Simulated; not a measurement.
# H_i (bond centre, by I) in NaI (Fm-3m), charge −1, part 2 of 2

Wanted: the geometry of H_i (bond centre, by I) at charge −1 in NaI (Fm-3m), and the states that it brings. We take a cell of 54 host atoms with 1 H put in.

Plane-wave PAW DFT, PBEsol; relaxation and single points of a defect supercell at fixed charge in a uniform background.

So far: The structure; Geometry, PBEsol.

## 3. Levels and charges at this geometry

Level of this step: plane-wave PAW DFT, PBEsol; single point of a charged defect supercell on the structure relaxed with PBEsol; PAW set soft_1.

The relaxed structure is kept and the sampling changed to a 2×2×2 shifted mesh. This run also reports how far each state near the gap is spread.

The sampling is now a 2×2×2 shifted mesh.

qm1.point/input.yaml reads:

```yaml
crystal:
  checkpoint: "../qm1.relax.run"
  host: checkpoint
total_charge: -1
basis:
  ecutwfc: 420
  xc_grid: 2
hamiltonian:
  xc: pbesol
  pseudopotentials: { kind: paw, paw: { folder: soft_1 }, xc_functional: pbe }
kpoints:
  mp_grid: { grid: [2, 2, 2], shift: [0.5, 0.5, 0.5] }
scf:
  occupations: { method: fermi_dirac, width: 0.01 }
  max_iter: 80
output:
  forces: true
  eigenvalues: true
  charged_corrections:
    epsilon: 3.48
    static_epsilon: 7.34
    defect_position: [0.41715, 0.58285, 0.58285]
  eigenstates: { localisation: true }
  populations: true
  band_densities: [{ bands: [v1, v1] }, { bands: [c1, c1] }]
  write_density: true
  write_potential: true
  volumetric_format: npy
checkpoint:
  read: "../qm1.relax.run"
  write: "../qm1.point.run"
  compress: false
  write_wavefunctions: false
  write_every: 100000
```

On the command line:

```bash
$ dft run input.yaml --threads 4 --pin off --max-ram 15073MiB --backend cpu --events-out ev --progress --plain --runs-dir out
```

Numbers of over 12 decimals in the logs are rounded to 6 here.

The program printed:

```text
[...]
crystal.checkpoint: the structure is that of <dir>, a `relax` run, at its step 17: its result, under pbesol at a charge of -1 e; 55 atoms read, 0 with a starting moment; crystal.structure_sha256 for this input is
[...]
Crystal: 55 atoms, lattice volume = 1771.634 Å³
Basis set: ecut = 420 eV, 34621 PW (Γ), exchange–correlation on 192×192×192 points (8 copies of the dense FFT grid, shifted against one another)
Bands: 423, of which v1, the nominal top of the filled ones, is band 352 counted from 1 (351 counted from 0)
Symmetry: 1 space group operations
[...]
k-points: 4 of 8 (time reversal used)
[...]
Stability of the state it starts from, as read at its close in the unpolarized treatment: not read negative (Ritz values of 1 − χ₀K, real part plus size of imaginary part, from 1.1 to 1.6, by its mixing steps under no symmetry)
[...]
iter 1 solved again at ethr=1.16e-6 eV; its pass at ethr=3.10e-3 eV (dr2=8.14e-3 eV) is discarded
[...]
SCF iter   6: F=-240599.401268 eV  HF=-240599.401268 eV  |F-HF|=8.03e-9  |Δ(HF+E_count)|=   1.07e-8  Δρ=1.27e-6  dr2=3.81e-8  ethr=1.42e-11  ⟨swp⟩=21.8  Hψ=15269  notcnv=0
SCF 1 converged in 6 iterations: F = -240599.401268 eV  dr2 = 3.81e-8
[...]
SCF converged after 6 iterations
Free energy (F): -240599.401268 eV
[...]
Internal energy: -240599.401268 eV  (E = F + TS)
E sigma→0 (E₀):  -240599.401268 eV
Fermi energy:    6.021612 eV
[...]
--- Forces (eV/Å), atoms counted from 1 ---
  atom   1  Na     0.00446674    -0.00030592    -0.00154086
  atom   2  I     -0.00137697    -0.00339248    -0.00440782
  [... 9 atoms left out ...]
  atom  12  I      0.00682270     0.01075438     0.00963630
  [... 15 atoms left out ...]
  atom  28  I     -0.00721532     0.02484067     0.02623502
  atom  29  Na     0.00596544    -0.02045902     0.01069898
  atom  30  I     -0.00167582    -0.00193980     0.00345369
  [... 2 atoms left out ...]
  atom  33  Na     0.00700851     0.01053927    -0.02069403
  atom  34  I     -0.00204764     0.00253862    -0.00206243
  atom  35  Na    -0.00399192    -0.01319653    -0.01337863
  [... 11 atoms left out ...]
  atom  47  Na     0.00252966     0.00069622     0.00111175
  [... 3 atoms left out ...]
  atom  51  Na     0.00381087     0.00077656    -0.00364385
  [... 3 atoms left out ...]
  atom  55  H     -0.02403419    -0.02696865    -0.02699359
  max |Σ_I F_I| component: 6.49e-6 eV/Å
--- Charged-cell corrections in eV (Makov–Payne, q = -1.000 e, ε = 3.480 of the electrons, 7.340 with the ions) ---
[...]
E_corr1          = +0.493845  (monopole, q²α_M/2εL)
  F Makov-Payne    = n/a  (the rows are of the electrons' constant alone; dft place-levels tells what screens the charge)
[...]
--- Band table (eV) ---
[...]
[... further k-points left out ...]
--- Löwdin populations: 55 sites ---
  site symbol       q [e]
     0     Na      8.3951
     1      I     17.5752
  [... 9 atoms left out ...]
    11      I     17.5738
  [... 15 atoms left out ...]
    27      I     17.5739
    28     Na      8.3752
    29      I     17.5770
  [... 2 atoms left out ...]
    32     Na      8.3751
    33      I     17.5770
    34     Na      8.3756
  [... 11 atoms left out ...]
    46     Na      8.3958
  [... 3 atoms left out ...]
    50     Na      8.3958
  [... 3 atoms left out ...]
    54      H      1.6266
  spilling = 0.001788 (of n_electrons = 704.000000)
--- Band densities, each state counted as filled ---
  window                                       electrons  max residual (eV)  cut levels
  bands: [v1, v1]                               2.000000             3.4e-9           0
  bands: [c1, c1]                               2.000000             4.3e-4           0
```

Elapsed: 4.3 min, on 4 threads of Arm Neoverse V1, shared host; peak memory 11 GiB.

The column dr2 measures how far the density is from self-consistency, as an energy; F and HF (Harris–Foulkes) agree once it is small.

Under PBEsol at a 2×2×2 shifted mesh the largest force component on this structure is 0.03 eV/Å.

From eigenstates.tsv, first k-point; energies on the run's zero. The participation number counts the atoms that a state is spread over, of 55; bands count from 0.

```csv
spin,band,energy (eV),occupation,participation,largest share on,share
both,346,3.116,2.00,14.5,I40,0.10
both,347,3.170,2.00,20.9,I10,0.12
both,348,3.171,2.00,20.7,I10,0.12
both,349,3.300,2.00,19.7,I28,0.11
both,350,3.302,2.00,19.1,I2,0.11
both,351,4.778,2.00,3.2,H55,0.53
both,352,7.164,0.00,51.9,Na39,0.03
both,353,8.092,0.00,41.8,Na35,0.06
both,354,8.179,0.00,38.6,Na37,0.08
both,355,8.191,0.00,37.7,Na43,0.05
both,356,8.192,0.00,37.6,Na1,0.06
```

Under PBEsol at the first k-point of a 2×2×2 shifted mesh, the highest filled state is spread over 3 of 55 atoms, and the lowest empty one, 2.39 eV above it, is spread over 52 of 55 atoms.

Valence electrons by atom (Löwdin), nearest atoms first, with the excess over far atoms of the same element, which can also hold differences between inequivalent host sites (the log counts sites from 0):

```csv
atom,distance from the centre (Å),electrons,excess
Na35,1.37,8.376,-0.019
I28,1.87,17.574,-0.001
H55,2.20,1.627,-
Na29,3.14,8.375,-0.019
Na33,3.15,8.375,-0.019
I30,3.56,17.577,0.002
I34,3.56,17.577,0.002
Na47,3.66,8.396,0.001
```

Smooth density of the highest filled band in the ac plane at fractional y = 0.583, through the centre, with atoms of H within 0.45 Å of it.

Values in units of 1e-1 Å⁻³, 13 rows by 16 columns, each cell a mean:
```
0.0 0.0 0.0 0.0 0.0 0.0 0.0 0.0 0.0 0.0 0.0 0.0 0.0 0.0 0.0 0.0
0.0 0.0 0.0 0.0 0.0 0.0 0.0 0.0 0.0 0.0 0.0 0.0 0.0 0.0 0.0 0.0
0.0 0.1 0.1 0.0 0.0 0.0 0.0 0.0 0.0 0.0 0.0 0.0 0.0 0.0 0.0 0.0
0.0 0.0 0.0 0.1 0.0 0.0 0.0 0.0 0.0 0.0 0.0 0.0 0.0 0.0 0.0 0.0
0.0 0.0 0.3 1.6 1.1 0.1 0.0 0.0 0.0 0.0 0.0 0.0 0.0 0.0 0.0 0.0
0.0 0.0 0.2 2.3 5.1 0.7 0.0 0.0 0.0 0.0 0.0 0.0 0.0 0.0 0.0 0.0
0.0 0.0 0.1 0.1 0.6 0.4 0.0 0.1 0.0 0.0 0.0 0.0 0.0 0.0 0.0 0.0
0.0 0.0 0.0 0.0 0.0 0.0 0.0 0.1 0.0 0.0 0.0 0.0 0.0 0.0 0.0 0.0
0.0 0.0 0.0 0.0 0.0 0.0 0.0 0.0 0.0 0.0 0.0 0.0 0.0 0.0 0.0 0.0
0.0 0.0 0.0 0.0 0.0 0.0 0.0 0.0 0.0 0.0 0.0 0.0 0.0 0.0 0.0 0.0
0.0 0.0 0.0 0.0 0.0 0.0 0.0 0.0 0.0 0.0 0.0 0.0 0.0 0.0 0.0 0.0
0.0 0.0 0.0 0.0 0.0 0.0 0.0 0.0 0.0 0.0 0.0 0.0 0.0 0.0 0.0 0.0
0.0 0.0 0.0 0.0 0.0 0.0 0.0 0.0 0.0 0.0 0.0 0.0 0.0 0.0 0.0 0.0
```
Columns run along a (13.6 Å), rows up along c (13.6 Å). Atoms in or near the plane, at fractional coordinates: H at (0.25, 0.58).

Smooth density of the lowest empty band in the ac plane at fractional y = 0.583, through the centre, with atoms of H within 0.45 Å of it.

Ten even steps from '0' (0.08 × 1e-3 Å⁻³) to '9' (7.27 × 1e-3 Å⁻³), each cell a mean:
```
00000000000111111222111121111111110000
00000000011110001111222211100011111100
00010000011100000000122211000000011111
10001000011110001210011221001221001111
11000000001111001232001122100233100122
21100000001122110012100122110012100122
21100000000011221000000111111000000122
21000000000000122110000111111111000122
21100001221000011211111111111111111111
11100001497200000111111100000011111111
00000000146310000000011000000000000000
00000000001100000000000000000110000000
00010000000000000000000000000122100000
00011100000000000000110000000001100000
00000000001110111000000000011000000000
00000000001122222210000000011111111111
11000000001122222221110000011122222111
11000000011111111111111100000111222221
10000000011110000000111100000000122222
10001100001110001110001110000110001222
11001210001111001332100111000122100122
11000111000111100122100111110001100011
11100000000111111000000111111000000001
00000000000111112111001111111110000000
```
Columns run along a (13.6 Å), rows up along c (13.6 Å). Atoms in or near the plane, at fractional coordinates: H at (0.25, 0.58).

Electrostatic potential energy in the ac plane at fractional y = 0.583, through the centre, with atoms of H within 0.45 Å of it. With pseudopotentials it is smooth inside the atoms' cores, unlike the true potential.

Values in units of 1e0 eV, 13 rows by 16 columns, each cell a mean:
```
 6.4  5.7  7.9  9.0  8.7  6.9  5.4  7.0  8.6  8.8  7.7  5.6  6.3  8.3  9.1  8.5
 7.4  1.2  2.6  8.3  9.1  8.5  4.2  1.2  7.2  8.8  8.7  6.5  1.0  4.9  8.8  9.1
 7.4  4.3  0.6  6.1  7.7  7.9  3.9 -9.1 -2.9  7.0  7.2  6.5 -4.6 -8.3  5.4  8.1
 3.3  3.6  7.3  7.9  5.0  2.4  6.0  5.0  3.5  6.4  4.3  3.8  5.6  3.2  6.0  6.9
 4.5 -0.1  6.3  7.4  6.3  0.6  3.2  7.5  8.8  8.6  6.6  4.1  6.0  8.3  8.9  8.3
 7.9  6.2  7.6  5.0 -1.7  8.4  6.8  6.9  8.5  9.2  8.8  6.7  4.6  7.4  9.1  9.1
 7.2  1.0  2.1  7.9  7.4  7.4  7.5  2.0  1.2  7.5  8.3  6.4 -6.0 -4.6  6.8  8.4
 5.4  3.8  0.3  5.8  4.8 -1.1  4.4  5.1  0.1  4.8  5.6  5.6  3.6 -1.6  4.8  6.0
 3.8  5.4  7.6  8.3  7.8  4.6  4.5  7.4  8.2  7.9  6.1  3.6  5.9  7.8  8.1  6.6
 7.2  6.1  7.8  9.1  9.1  8.4  6.9  7.4  8.9  9.2  8.6  6.8  6.2  8.0  8.9  8.6
 7.5 -0.4 -2.8  6.7  8.7  8.3  2.7 -5.4  3.8  8.5  8.6  6.2 -3.5  0.6  7.9  8.5
 6.1  3.1 -6.5  1.0  6.6  6.0  5.3 -4.2 -3.1  6.2  6.1  6.1 -0.6 -6.1  4.6  6.4
 3.3  5.5  7.0  7.0  6.7  3.2  3.8  6.7  6.9  7.2  4.5  2.7  6.0  6.8  7.3  6.1
```
Columns run along a (13.6 Å; values clipped at the 3rd and 97th percentile), rows up along c (13.6 Å). Atoms in or near the plane, at fractional coordinates: H at (0.25, 0.58).

From the caveats of place-levels on the PBEsol run of this state at a 2×2×2 shifted mesh, each cut to its opening words:

- charge −1: its alignment with the host at atomic sites is doubtful: the cell is too small to show whether the defect's potential has decayed: take a larger one
- charge −1: its displacements don't fall off away from the defect: farther atoms stand 0.1 Å off the host's places

## 4. Outcome

```yaml
charge: −1
total_moment: none, the run has no spin polarisation
energy_gained_in_the_first_finished_relaxation_of_this_state_as_set_up: 3.47 eV, from the start as set up
largest_displacement_from_the_places_given_at_the_start: 2.20 Å
neighbours_of_h55: Na 2.22, Na 2.24, Na 2.24, Na 2.24, I 3.17, I 3.18, I 3.18, I 3.23 Å
correction_by_place_levels_image_charge_and_alignment_pbesol: 0.20 eV
highest_filled_state_at_the_first_k_point: spread over 3 of 55 atoms
lowest_empty_state_at_the_first_k_point: 2.39 eV above it, spread over 52 of 55 atoms
```

What this shows: At charge −1 the cell relaxes by 3.47 eV from its start (a figure that depends in part on that start) in its first finished relaxation; after the last one (PBEsol) atoms stand up to 2.20 Å from the places given at the start; at the first k-point the highest filled state is spread over 3 of 55 atoms and the lowest empty one lies 2.39 eV above it. place-levels (PBEsol) holds charge −1 at 0 μB, and puts (0/−1) at 2.04 eV (no change of the lowest state) above the valence top, with a gap of 3.59 eV. The energy fell by 3.470 eV from the randomly displaced start; against the sites as typed, H55 ends farthest off, by 2.20 Å, once the mean shift is taken out. H55 ends 2.20 Å from where it was put, so the defect's name tells the start alone. Against a neutral run at the same places, place-levels reads the difference in charge as narrow (1.05 Å where it is widest against the cell, wide from 1.92 Å); the carrier so read can be that of either run. What this leaves open: PBEsol makes the gap too small and tends to spread out bound carriers; spin–orbit coupling, which can matter with heavy atoms, is left out.

[Logs are printed without paths, hosts, clocks, repeated set-up lines and the standing remarks that a program may print on its own settings, such as how far it seeks lower states.]

[Hosts, paths, dates, database ids (printed as entryN), source tags and the programs' standing remarks are cut or masked in the printed files.]

[A defect's name tells the site on which it was built; relaxed atoms can leave that site.]

[For some hosts the program warned that the k-mesh of the response run may be too coarse for force constants and the static dielectric constant; such warnings are not shown here.]
